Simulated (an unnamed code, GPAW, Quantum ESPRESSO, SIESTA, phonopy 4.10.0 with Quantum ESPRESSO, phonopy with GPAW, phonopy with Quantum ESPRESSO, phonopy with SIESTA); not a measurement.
# CsH (Fm-3m): bases and programs for finite displacements

Wanted: supercells of CsH (Fm-3m) of one size, with several sources of forces.

Main program and level: Quantum ESPRESSO 7.5; DFT LDA, plane waves, GBRV ultrasoft pseudopotentials (first level).

The database entry behind the starting cell differs from later determinations by our own check (0.1 to 0.3 % short, probably kX units), so it need not match the best structure at ambient conditions.

### Step 1. The starting structure

It takes space group Fm-3m (No. 225, cubic). Conventional cell: a = 6.376 Å, b = 6.376 Å, c = 6.376 Å, α = 90.00°, β = 90.00°, γ = 90.00°. Cs has 6 H at 3.19 Å nearest. Nearest to H lie 6 Cs at 3.19 Å. Farther neighbours are not listed.

### Step 2. A probe with smearing

A cheap run with smearing and empty bands tells whether the crystal has a gap, which sets the smearing width and the k meshes later on.

This step: DFT LDA, scalar-relativistic, plane waves, PAW; PAW set soft_1 (unnamed code).

Contents of input.yaml:

```yaml
crystal:
  lattice:
    - [-3.188, 0.0, 3.188]
    - [0.0, 3.188, 3.188]
    - [-3.188, 3.188, 0.0]
  atoms:
    - { symbol: Cs, position: [0.0, 0.0, 0.0] }
    - { symbol: H, position: [0.5, 0.5, 0.5] }
kpoints:
  mp_grid: { grid: [6, 6, 6] }
hamiltonian:
  xc: lda
  pseudopotentials: { kind: paw, paw: { folder: soft_1 }, xc_functional: pbe }
scf:
  occupations: { method: gaussian, width: 0.1 }
output:
  forces: true
  stress: true
  eigenvalues: true
```

Started as:

```
> dft run input.yaml --threads 4 --pin off --max-ram 9216MiB --backend cpu --events-out ev --progress --plain --runs-dir out
```

Numbers of over 12 decimals in the logs are rounded to 6 here.

What it wrote:

```text
Engine: dft, aarch64-unknown-linux-gnu
Pseudopotentials: kind: paw
Pseudopotential: Cs, paw, valence charge 9, recommended cutoff 420 eV (normal), soft_1/Cs.paw
Pseudopotential: H, paw, valence charge 1, recommended cutoff 420 eV (normal), soft_1/H.paw
Functional definition: SPW92
  exchange = slater_x
  correlation = pw_c
Crystal: 2 atoms, lattice volume = 64.801 Å³
Basis set: ecut = 420 eV, 1243 PW (Γ)
Bands: 9, of which v1, the nominal top of the filled ones, is band 5 counted from 1 (4 counted from 0)
Symmetry: 48 space group operations
Space group: Fm-3m (ITA 225), of the structure as read, at distance tolerance 4.0e-5 Å
k-points: 16 of 216
Non-local potential: Cs, projectors of the file, l = 0: 3, l = 1: 2, l = 2: 2, l = 3: 2
Non-local potential: H, projectors of the file, l = 0: 2, l = 1: 1
PAW form: soft (Blöchl's): semilocal exchange-correlation on the pseudo side does not see the compensation charge
[...]
E_core_change = 0.270560  (= ΣΔE_core)
  E_smearing   = -0.000000  (= −TS)
  E_closure    = -0.000000  (closes the sum)
  Σ components = -5521.001744   (vs F -5521.001744, Δ=0.00e0)
--- Forces (eV/Å), atoms counted from 1 ---
  atom   1  Cs    -0.00000000     0.00000000    -0.00000000
  atom   2  H     -0.00000000    -0.00000000     0.00000000
  max |Σ_I F_I| component: 1.31e-30 eV/Å
--- Stress (GPa, compression-positive) ---
       -1.251930      -0.000000      -0.000000
        0.000000      -1.251930       0.000000
       -0.000000       0.000000      -1.251930
  P = ⅓ Tr σ = -1.2519 GPa (-12.519 kbar)
--- Band table (eV; the first three rows and the last of 16) ---
  k-point 0: bands = ["-18.3926", "-4.7708", "-4.7708", "-4.7708", "1.2526", "8.1269", "8.1269", "8.1269", "8.7833"]
  k-point 1: bands = ["-18.3731", "-5.0172", "-4.7956", "-4.7956", "1.6813", "7.2275", "8.2702", "8.2702", "8.5651"]
  k-point 2: bands = ["-18.3337", "-5.4482", "-4.8440", "-4.8440", "2.5659", "5.7937", "7.9326", "7.9326", "9.0873"]
  k-point 15: bands = ["-18.2884", "-5.4068", "-5.1764", "-5.0874", "2.2403", "6.4894", "7.6465", "8.4862", "11.3154"]
[key lines of the parts left out:]
SCF converged after 6 iterations
Free energy (F): -5521.001744 eV
Fermi energy:    4.092244 eV
```

The job ended after 0.34 s (4 threads of Arm Neoverse V2, shared host; peak memory 0.28 GiB).

Worked out from the results:

```
pressure          : -1.252 GPa
gap on the k-mesh : 1.953 eV
volume per atom   : 32.40 Å³
```

A gap of 2.0 eV opens on this mesh, so the crystal is taken as an insulator; the start stands at -1.3 GPa.

### Step 3. The level's own cell, Quantum ESPRESSO LDA

A level has its own equilibrium cell, which is sought here; levels that aren't relaxed below take the first one's cell. Plane waves with GBRV ultrasoft potentials: the basis doesn't move with the atoms and converges with the cutoff.

This step: DFT LDA, plane waves, GBRV ultrasoft pseudopotentials (Quantum ESPRESSO 7.5).

Contents of relax.py:

```python
import os
import numpy as np
from ase.io import read, write
from ase.calculators.espresso import Espresso, EspressoProfile
from ase.constraints import FixSymmetry
from ase.optimize import BFGS
from ase.filters import FrechetCellFilter

def calculator(label):
    return Espresso(profile=EspressoProfile(command='mpirun -n 4 pw.x -nk 4', pseudo_dir=os.path.abspath('pseudo')), directory=label,
                    pseudopotentials={'Cs': 'Cs.upf', 'H': 'H.upf'}, kpts=(6, 6, 6),
                    input_data=dict(ecutwfc=54.0, ecutrho=324.0, occupations='smearing', smearing='gaussian', degauss=0.002, conv_thr=1e-10,
                                    mixing_beta=0.7, electron_maxstep=200, tprnfor=True, tstress=True))

atoms = read('POSCAR')
atoms.set_constraint(FixSymmetry(atoms, symprec=1e-3))
atoms.calc = calculator('relax')
opt = BFGS(FrechetCellFilter(atoms), trajectory='relax.traj')
if not opt.run(fmax=0.002, steps=80):
    raise RuntimeError('relaxation not converged')
print('cell', atoms.cell.cellpar().round(4), 'volume per atom', round(atoms.get_volume() / len(atoms), 4))
```

Contents of POSCAR:

```
Cs H 
 1.0000000000000000
    -3.1880000000000002    0.0000000000000000    3.1880000000000002
     0.0000000000000000    3.1880000000000002    3.1880000000000002
    -3.1880000000000002    3.1880000000000002    0.0000000000000000
 Cs  H  
   1   1
Direct
 -0.0000000000000000  0.0000000000000000 -0.0000000000000000
  0.5000000000000000  0.5000000000000000  0.5000000000000000
```

Started as:

```
> python relax.py
```

What it wrote:

```text
[clock times left out]
Step          Energy          fmax
BFGS:    0     -873.597276        0.261910
BFGS:    1     -873.600159        0.252516
BFGS:    2     -873.634162        0.035921
BFGS:    3     -873.634793        0.004122
BFGS:    4     -873.634799        0.000103
cell [ 4.3035  4.3035  4.3035 60.     60.     60.    ] volume per atom 28.1785
```

The steps of the relaxation:

| step | energy less that of the first step (eV) | volume (Å³) |
| --- | --- | --- |
| 1 | 0.0000 | 64.80 |
| 2 | -0.0029 | 64.44 |
| 3 | -0.0369 | 55.42 |
| 4 | -0.0375 | 56.47 |
| 5 | -0.0375 | 56.36 |

```
conventional cell, symmetrised  before  after   change
                         a (Å)   6.376  6.086   -4.5 %
                         b (Å)   6.376  6.086   -4.5 %
                         c (Å)   6.376  6.086   -4.5 %
              volume (Å³/atom)   32.40  28.18  -13.0 %
```

Final coordinates:

```
CELL_PARAMETERS angstrom
-3.04303 0.00000 3.04303
0.00000 3.04303 3.04303
-3.04303 3.04303 0.00000
ATOMIC_POSITIONS crystal
Cs 0.00000 0.00000 0.00000
H 0.50000 0.50000 0.50000
```

Worked out from the results:

```yaml
volume_per_atom: 28.18 Å³
```

The cutoff is raised for this step, since the stress converges more slowly than the forces and a low one would shrink the cell.

### Step 4. Displaced cells, Quantum ESPRESSO LDA (own cell)

Moving one atom of a 2×2×2 supercell by 0.01 Å and reading all forces gives a row of force constants; symmetry keeps the number of cells small.

Contents of forces.py:

```python
import os
import numpy as np
from ase.io import read, write
from ase.calculators.espresso import Espresso, EspressoProfile
from glob import glob

def calculator(label):
    return Espresso(profile=EspressoProfile(command='mpirun -n 4 pw.x -nk 4', pseudo_dir=os.path.abspath('pseudo')), directory=label,
                    pseudopotentials={'Cs': 'Cs.upf', 'H': 'H.upf'}, kpts=(3, 3, 3),
                    input_data=dict(ecutwfc=40.0, ecutrho=240.0, occupations='smearing', smearing='gaussian', degauss=0.002, conv_thr=1e-10,
                                    mixing_beta=0.7, electron_maxstep=200, tprnfor=True, tstress=False))

forces = []
for name in sorted(glob('POSCAR-*')):
    atoms = read(name, format='vasp')
    atoms.calc = calculator(name.replace('POSCAR', 'disp'))
    forces.append(atoms.get_forces())
    print(name, 'energy', round(atoms.get_potential_energy(), 6), 'eV  largest force', round(float(abs(forces[-1]).max()), 5), 'eV/A', flush=True)
np.save('forces.npy', np.array(forces))
```

Contents of POSCAR:

```
Cs H 
 1.0000000000000000
    -3.0430274000000010    0.0000000000000000    3.0430274000000010
     0.0000000000000000    3.0430274000000002    3.0430274000000010
    -3.0430274000000010    3.0430274000000006    0.0000000000000000
 Cs  H  
   1   1
Direct
 -0.0000000000000000  0.0000000000000000  0.0000000000000000
  0.4999999999999998  0.5000000000000001  0.5000000000000001
```

Contents of displace.py:

```python
import phonopy
from phonopy.interface.calculator import read_crystal_structure, write_supercells_with_displacements

cell, info = read_crystal_structure('POSCAR', interface_mode='vasp')
ph = phonopy.Phonopy(cell, supercell_matrix=[2, 2, 2], primitive_matrix='P')
ph.generate_displacements(distance=0.01)
write_supercells_with_displacements('vasp', ph.supercell, ph.supercells_with_displacements)
ph.save('phonopy_disp.yaml')
print(len(ph.supercells_with_displacements), 'displaced supercells of', len(ph.supercell), 'atoms')
```

Started as:

```
> python displace.py
> python forces.py
```

What it wrote:

```text
POSCAR-001 energy -6989.07273 eV  largest force 0.0086 eV/A
POSCAR-002 energy -6989.072729 eV  largest force 0.00826 eV/A
```

The largest force component is 0.0086 eV/Å. The forces are taken at 40 Ry, well under the cutoff of the relaxation, so they carry a larger basis error.

### Step 5. From forces to phonons, Quantum ESPRESSO LDA (own cell)

Forces over shifts give the constants, symmetry fills in the rest, and the drift of the forces is removed so that the acoustic modes vanish at Γ. Only wavevectors that fit the supercell are exact.

Contents of phonons.py:

```python
import numpy as np
import phonopy

ph = phonopy.load('phonopy_disp.yaml', produce_fc=False, is_nac=False)
f = np.load('forces.npy')
ph.forces = f - f.mean(axis=1, keepdims=True)
ph.produce_force_constants()
ph.symmetrize_force_constants()
ph.run_mesh([2, 2, 2], is_gamma_center=True)
for q, w, x in zip(ph.mesh.qpoints, ph.mesh.weights, ph.mesh.frequencies):
    print('q', np.round(q, 4), 'weight', w, 'THz', np.round(x, 3))
ph.run_mesh([15, 15, 15], is_gamma_center=True)
ph.run_thermal_properties(temperatures=[100, 300], cutoff_frequency=0.05)
for t, F, S, C in zip(*ph.thermal_properties.thermal_properties):
    print(f'T {t:.0f} K  F {F:.3f} kJ/mol  S {S:.3f} J/K/mol  Cv {C:.3f} J/K/mol')
```

Started as:

```
> python phonons.py
```

What it wrote:

```text
q [0. 0. 0.] weight 1 THz [-0.     0.     0.    13.616 13.616 13.616]
q [-0.5  0.   0. ] weight 4 THz [ 1.255  1.255  1.91  17.089 17.089 22.237]
q [-0.5 -0.5  0. ] weight 3 THz [ 0.803  0.803  1.702 14.207 14.207 15.607]
T 100 K  F 8.832 kJ/mol  S 37.887 J/K/mol  Cv 24.692 J/K/mol
T 300 K  F -2.451 kJ/mol  S 71.633 J/K/mol  Cv 39.013 J/K/mol
```

Numbers from this step:

```
share of modes beyond 3i cm⁻¹ on the dense interpolated mesh       : 0
mean frequency                                                     : 301.3 cm⁻¹
Debye temperature (second moment)                                  : 740 K
logarithmic mean frequency                                         : 153.3 cm⁻¹
lowest frequency on the path                                       : 0 cm⁻¹
highest optical zone-centre mode (no LO-TO term)                   : 454.2 cm⁻¹
lowest optical zone-centre mode                                    : 454.2 cm⁻¹
lowest mode on the q mesh (acoustic ones at the zone centre apart) : 26.8 cm⁻¹
zero-point energy per atom                                         : 56.04 meV
heat capacity at 300 K                                             : 19.51 J/(mol atoms K)
vibrational entropy at 300 K                                       : 35.84 J/(mol atoms K)
```

No LO-TO term; unit eigenvectors of the mass-weighted matrix. The modes at Γ (shares of kinetic energy by element, %):

| mode | frequency (cm⁻¹) | symmetry | Cs % | H % |
| --- | --- | --- | --- | --- |
| 1 | 0.0 | T1u | 99 | 1 |
| 2 | 0.0 | T1u | 99 | 1 |
| 3 | 0.0 | T1u | 99 | 1 |
| 4 | 454.2 | T1u | 1 | 99 |
| 5 | 454.2 | T1u | 1 | 99 |
| 6 | 454.2 | T1u | 1 | 99 |

Displacements in mode 6 (454.2 cm⁻¹), the largest set to 1:
```
Cs1 -0.01  0.00  0.00
H2   1.00  0.00  0.49
```

Frequencies (cm⁻¹) at each irreducible wavevector; negative means imaginary. Frequencies by wavevector:

```
q (fractions)  star  mode 1  mode 2  mode 3  mode 4  mode 5  mode 6
        0 0 0     1       0       0       0   454.2   454.2   454.2
     -0.5 0 0     4   41.85   41.85   63.71     570     570   741.8
  -0.5 -0.5 0     3    26.8    26.8   56.77   473.9   473.9   520.6
```

Phonopy, no LO-TO term. The phonon branches at the labelled points (cm⁻¹):

| point | branch 1 | branch 2 | branch 3 | branch 4 | branch 5 | branch 6 |
| --- | --- | --- | --- | --- | --- | --- |
| Γ | 0 | 0 | 0 | 454 | 454 | 454 |
| halfway | 26 | 26 | 52 | 521 | 521 | 542 |
| X | 27 | 27 | 57 | 474 | 474 | 521 |
| halfway | 31 | 36 | 56 | 481 | 503 | 533 |
| U | 38 | 48 | 52 | 498 | 561 | 568 |
| jump to K | 38 | 48 | 52 | 498 | 561 | 568 |
| halfway | 33 | 37 | 53 | 507 | 562 | 621 |
| Γ | 0 | 0 | 0 | 454 | 454 | 454 |
| halfway | 32 | 32 | 48 | 515 | 515 | 615 |
| L | 42 | 42 | 64 | 570 | 570 | 742 |
| halfway | 42 | 46 | 58 | 534 | 561 | 666 |
| W | 47 | 47 | 47 | 529 | 552 | 552 |
| halfway | 36 | 40 | 54 | 502 | 509 | 541 |
| X | 27 | 27 | 57 | 474 | 474 | 521 |

The phonon branches as a text plot (rows in cm⁻¹):

```
    726 |                                       *****
    695 |                                     **     *
    664 |                                    *        *
    634 |                   *****                      *
    603 |                 ** *   *          *           *
    572 |                **** *** *        *    *******  *
    541 |     ******   ***       *        *  ***     ***********
    510 |    ****** ****************     * **          ***  *** *
    479 |  **      ******         ***   ***                    **
    448 |**                         *****
    417 |
    386 |
    355 |
    324 |
    294 |
    263 |
    232 |
    201 |
    170 |
    139 |
    108 |
     77 |                                       *****
     46 |   ************************      ***********************
     15 |***************         ***********                   **
         Γ           X  U|K            Γ         L        W     X
```

The phonon density of states has structure finer than the step of the table below, so its rows give means over 25 cm⁻¹, whole bins alone (the curve runs from -10 to 772 cm⁻¹). Peaks (cm⁻¹: height): Cs 39.2: 0.101; H 516.2: 0.0347, 560.5: 0.0279.

Phonopy on the run's constants, 17x17x17 mesh, Gaussian sigma 5.6 cm-1. The phonon density of states by wavenumber; means over each step; values in 1/cm⁻¹/cell:

| wavenumber (cm⁻¹) | Cs | H |
| --- | --- | --- |
| 25 | 0.0367 | 1.1e-4 |
| 50 | 0.0760 | 9.4e-5 |
| 75 | 0.00636 | 3.5e-6 |
| 100 | 0 | 0 |
| 125 | 0 | 0 |
| 150 | 0 | 0 |
| 175 | 0 | 0 |
| 200 | 0 | 0 |
| 225 | 0 | 0 |
| 250 | 0 | 0 |
| 275 | 0 | 0 |
| 300 | 0 | 0 |
| 325 | 0 | 0 |
| 350 | 0 | 0 |
| 375 | 0 | 0 |
| 400 | 0 | 0 |
| 425 | 0 | 0 |
| 450 | 1.1e-6 | 3.1e-4 |
| 475 | 2.0e-5 | 0.00374 |
| 500 | 5.0e-5 | 0.0176 |
| 525 | 5.2e-5 | 0.0285 |
| 550 | 4.2e-5 | 0.0253 |
| 575 | 2.4e-5 | 0.0170 |
| 600 | 1.0e-5 | 0.00656 |
| 625 | 1.8e-6 | 0.00655 |
| 650 | 0 | 0.00605 |
| 675 | 0 | 0.00400 |
| 700 | 0 | 0.00262 |
| 725 | 0 | 0.00140 |
| 750 | 0 | 1.4e-4 |

Harmonic thermodynamic functions per atom, summed by phonopy over a mesh off the zone centre; melting is ignored. Thermodynamic functions:

```
T (K)  F_vib (meV/atom)  S (J/mol-atom/K)  C_V (J/mol-atom/K)
    0             56.04                 0                   0
   50             53.69             10.88               10.91
  100             45.76             18.96               12.35
  200             20.77             28.59               16.17
  300            -12.75             35.84               19.51
  400            -53.05             41.74               21.44
  500            -98.93             46.65               22.54
  600            -149.5             50.83               23.21
  700            -204.1             54.44               23.64
  800            -262.2             57.62               23.93
  900            -323.4             60.45               24.13
 1000            -387.4                63               24.28
```

The lowest mode on the 2×2×2 mesh, acoustic ones at Γ apart, lies at 27 cm⁻¹.

### Step 6. The level's own cell, SIESTA LDA DZP

A level has its own equilibrium cell, which is sought here; levels that aren't relaxed below take the first one's cell. Strictly confined atomic orbitals (DZP) keep the basis small; forces then carry an error of the basis and a ripple from the real-space grid.

This step: DFT LDA, numerical atomic orbitals (DZP), PseudoDojo norm-conserving pseudopotentials converted to PSML (SIESTA 5.4.2).

Contents of relax.py:

```python
import os
import numpy as np
from ase.io import read, write
from ase.units import Rydberg
from ase.calculators.siesta import Siesta
from ase.calculators.siesta.parameters import Species
from ase.constraints import FixSymmetry
from ase.optimize import BFGS
from ase.filters import FrechetCellFilter

def calculator(label):
    return Siesta(label='siesta', directory=label, command='mpirun -n 4 siesta < PREFIX.fdf > PREFIX.out', xc='PW92', basis_set='DZP',
                  energy_shift=0.002 * Rydberg, mesh_cutoff=800 * Rydberg, spin='non-polarized', pseudo_path=os.path.abspath('pseudo'), symlink_pseudos=True,
                  species=[Species(symbol=e, basis_set='DZP', pseudopotential=e + '.psml') for e in ['Cs', 'H']],
                  fdf_arguments={'kgrid.MonkhorstPack': ['6 0 0 0.0', '0 6 0 0.0', '0 0 6 0.0'], 'SCF.DM.Tolerance': 1e-6, 'MaxSCFIterations': 200, 'SCF.MustConverge': True,
                                 'ElectronicTemperature': '0.01 eV', 'SCF.Mixer.Weight': 0.2, 'SCF.Mixer.History': 8, 'Diag.ParallelOverK': True,
                                 'Grid.CellSampling': ['0.5 0.5 0.0', '0.5 0.0 0.5', '0.0 0.5 0.5']})

atoms = read('POSCAR')
atoms.set_constraint(FixSymmetry(atoms, symprec=1e-3))
atoms.calc = calculator('relax')
opt = BFGS(FrechetCellFilter(atoms), trajectory='relax.traj')
if not opt.run(fmax=0.002, steps=80):
    raise RuntimeError('relaxation not converged')
print('cell', atoms.cell.cellpar().round(4), 'volume per atom', round(atoms.get_volume() / len(atoms), 4))
```

POSCAR is that of step 4.

Started as:

```
> python relax.py
```

What it wrote:

```text
[clock times left out]
Step          Energy          fmax
BFGS:    0     -653.412767        0.263758
BFGS:    1     -653.415653        0.247729
BFGS:    2     -653.438443        0.019941
BFGS:    3     -653.438601        0.001840
cell [ 4.4503  4.4503  4.4503 60.     60.     60.    ] volume per atom 31.1623
```

Relaxation path:

```csv
step,energy less that of the first step (eV),volume (Å³)
1,0.0000,56.36
2,-0.0029,56.68
3,-0.0257,61.85
4,-0.0258,62.32
```

```
conventional cell, symmetrised  before  after   change
                         a (Å)   6.086  6.294   +3.4 %
                         b (Å)   6.086  6.294   +3.4 %
                         c (Å)   6.086  6.294   +3.4 %
              volume (Å³/atom)   28.18  31.16  +10.6 %
```

The relaxed structure:

```
CELL_PARAMETERS angstrom
-3.14685 0.00000 3.14685
0.00000 3.14685 3.14685
-3.14685 3.14685 0.00000
ATOMIC_POSITIONS crystal
Cs 0.00000 0.00000 0.00000
H 0.50000 0.50000 0.50000
```

Worked out from the results:

| Quantity | Value |
| --- | --- |
| volume per atom | 31.16 Å³ |

Its volume is 10.6 % above that of the first level, more than one functional should allow: the basis or the potentials of one of the two are at fault.

(Part 1 of 3 ends here.)

[Host names and launcher messages were left out of these logs when they were recorded.]

[Logs are printed without paths, hosts, clocks, repeated set-up lines and the standing remarks that a program may print on its own settings, such as how far it seeks lower states.]

[Hosts, paths, dates, database ids (printed as entryN), source tags and the programs' standing remarks are cut or masked in the printed files.]
